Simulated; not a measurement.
# LiF (Fm-3m): least direct gap against volume

The cell of LiF (Fm-3m) is scaled evenly and the response computed anew at each volume, on one mesh.

Symmetry: Fm-3m, No. 225, cubic system. The conventional cell has a = 4.028 Å, b = 4.028 Å, c = 4.028 Å, α = 90.00°, β = 90.00°, γ = 90.00°. Around F on site b lie 6 Li at 2.01 Å. Li on site a has 6 F at 2.01 Å as nearest neighbours.

Method: PBE, independent particles, k-mesh 10×10×10 with interpolation inside its cells, Gaussian parameter 0.1 eV.

Launch of the response step: `dft run input.yaml --threads 4 --pin off --max-ram 8192MiB --backend cpu --events-out ev --progress --plain --runs-dir out`. The series took 13 s in all, on 4 threads of Intel(R) Xeon(R) Platinum 8488C (Sapphire Rapids), with other jobs on the host.

```
V/V₀  V (Å³, primitive cell)  least direct gap (eV)
0.94                   15.36                      ?
0.96                   15.68                  9.461
0.98                   16.01                  9.271
1.00                   16.34                  9.089
1.02                   16.67                  8.915
1.04                   16.99                  8.749
1.06                   17.32                  8.589
```

For small changes the quantity should be close to linear in ln V.

Working, on the rows shown:

| x = ln(V/V₀) | y = least direct gap |
| --- | --- |
| -0.040822 | 9.461 |
| -0.0202027 | 9.271 |
| 0 | 9.089 |
| 0.0198026 | 8.915 |
| 0.0392207 | 8.749 |
| 0.0582689 | 8.589 |

Means: x̄ = 0.0093779, ȳ = 9.0123. Σ(x − x̄)(y − ȳ) = -0.06046, Σ(x − x̄)² = 0.006873. Slope = -0.06046 / 0.006873 = -8.798; intercept = ȳ − slope · x̄ = 9.0948. The line misses the rows shown by at most 0.007 eV.

Task: Fill in the last column of the withheld row.

Result: At x = -0.061875 the line gives y = 9.6392 eV. The run gave 9.660 eV, so the extrapolation is off by 0.021 eV, 1.9 % of the range in the table.

Between the rows on either side of x = 0 the slope is (8.915 − 9.271) / (0.019803 − (-0.020203)) = -8.899. That is a volume deformation potential of -8.9 eV: the least direct gap on this mesh widens by 89 meV for each per cent of compression. PBE gaps are as a rule too small.

[Logs are printed without paths, hosts, clocks, repeated set-up lines and the standing remarks that a program may print on its own settings, such as how far it seeks lower states.]
